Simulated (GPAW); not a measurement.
Two runs on Cu3N (Pm-3m).

The database entry behind the starting cell differs from later determinations by our own check (0.1 to 0.3 % short, probably kX units), so it need not match the best structure at ambient conditions.

```xyz
4
Lattice="3.8070 0.0000 0.0000 0.0000 3.8070 0.0000 0.0000 0.0000 3.8070" Properties=species:S:1:pos:R:3 pbc="T T T"
Cu    1.9035    0.0000    0.0000
Cu    0.0000    1.9035    0.0000
Cu    0.0000    0.0000    1.9035
N     0.0000    0.0000    0.0000
```

The cell and positions come from the Crystallography Open Database and are kept as given unless a step says otherwise.

The first (GPAW, G0W0 on PBE, PAW, 4×4×4 mesh, 381 bands, screening to 210 eV, Godby-Needs plasmon pole) moved the gap on the mesh from 0.17 eV to 0.10 eV.

Q: What gap does the second give (GPAW, one-shot PBE0 on PBE, PAW, 4×4×4 mesh, static)?

2.01 eV, that is +1.92 eV from the first. A hybrid holds a fixed share of exchange, and no screening is computed.

The 4×4×4 mesh is coarse for this cell, which bears on the long-range parts of exchange and screening.

Wall times in the study that this comes from, which may hold more runs than are used here (GPAW, Cu3N, 4 atoms, cutoff 600 eV), all on 4 MPI ranks of Intel Xeon Platinum 8559C (Emerald Rapids), shared host:

| run | level | k-mesh | bands | screening cutoff | frequencies | wall time |
| --- | --- | --- | --- | --- | --- | --- |
| SCF | PBE | 6×6×6 | – | – | – | 7.7 s |
| states at fixed density | PBE | 4×4×4 | 830 | – | – | 18 s |
| G0W0 | PBE | 4×4×4 | 381 | 210 eV | plasmon pole | 8.5 min |
| hybrid levels | PBE0 on PBE | 4×4×4 | – | – | – | 5.5 s |

Each time is that of one step. Some steps read the files of earlier runs, which need not all be listed here.

[Paths, hosts, dates, memory and timing lines, banners, echoed tables and standing remarks are left out of the program output.]

[Logs are printed without paths, hosts, clocks, repeated set-up lines and the standing remarks that a program may print on its own settings, such as how far it seeks lower states.]

[Runs of the session that timed out or met a known fault of the program may be left out.]

[Hosts, paths, dates, database ids (printed as entryN), source tags and the programs' standing remarks are cut or masked in the printed files.]
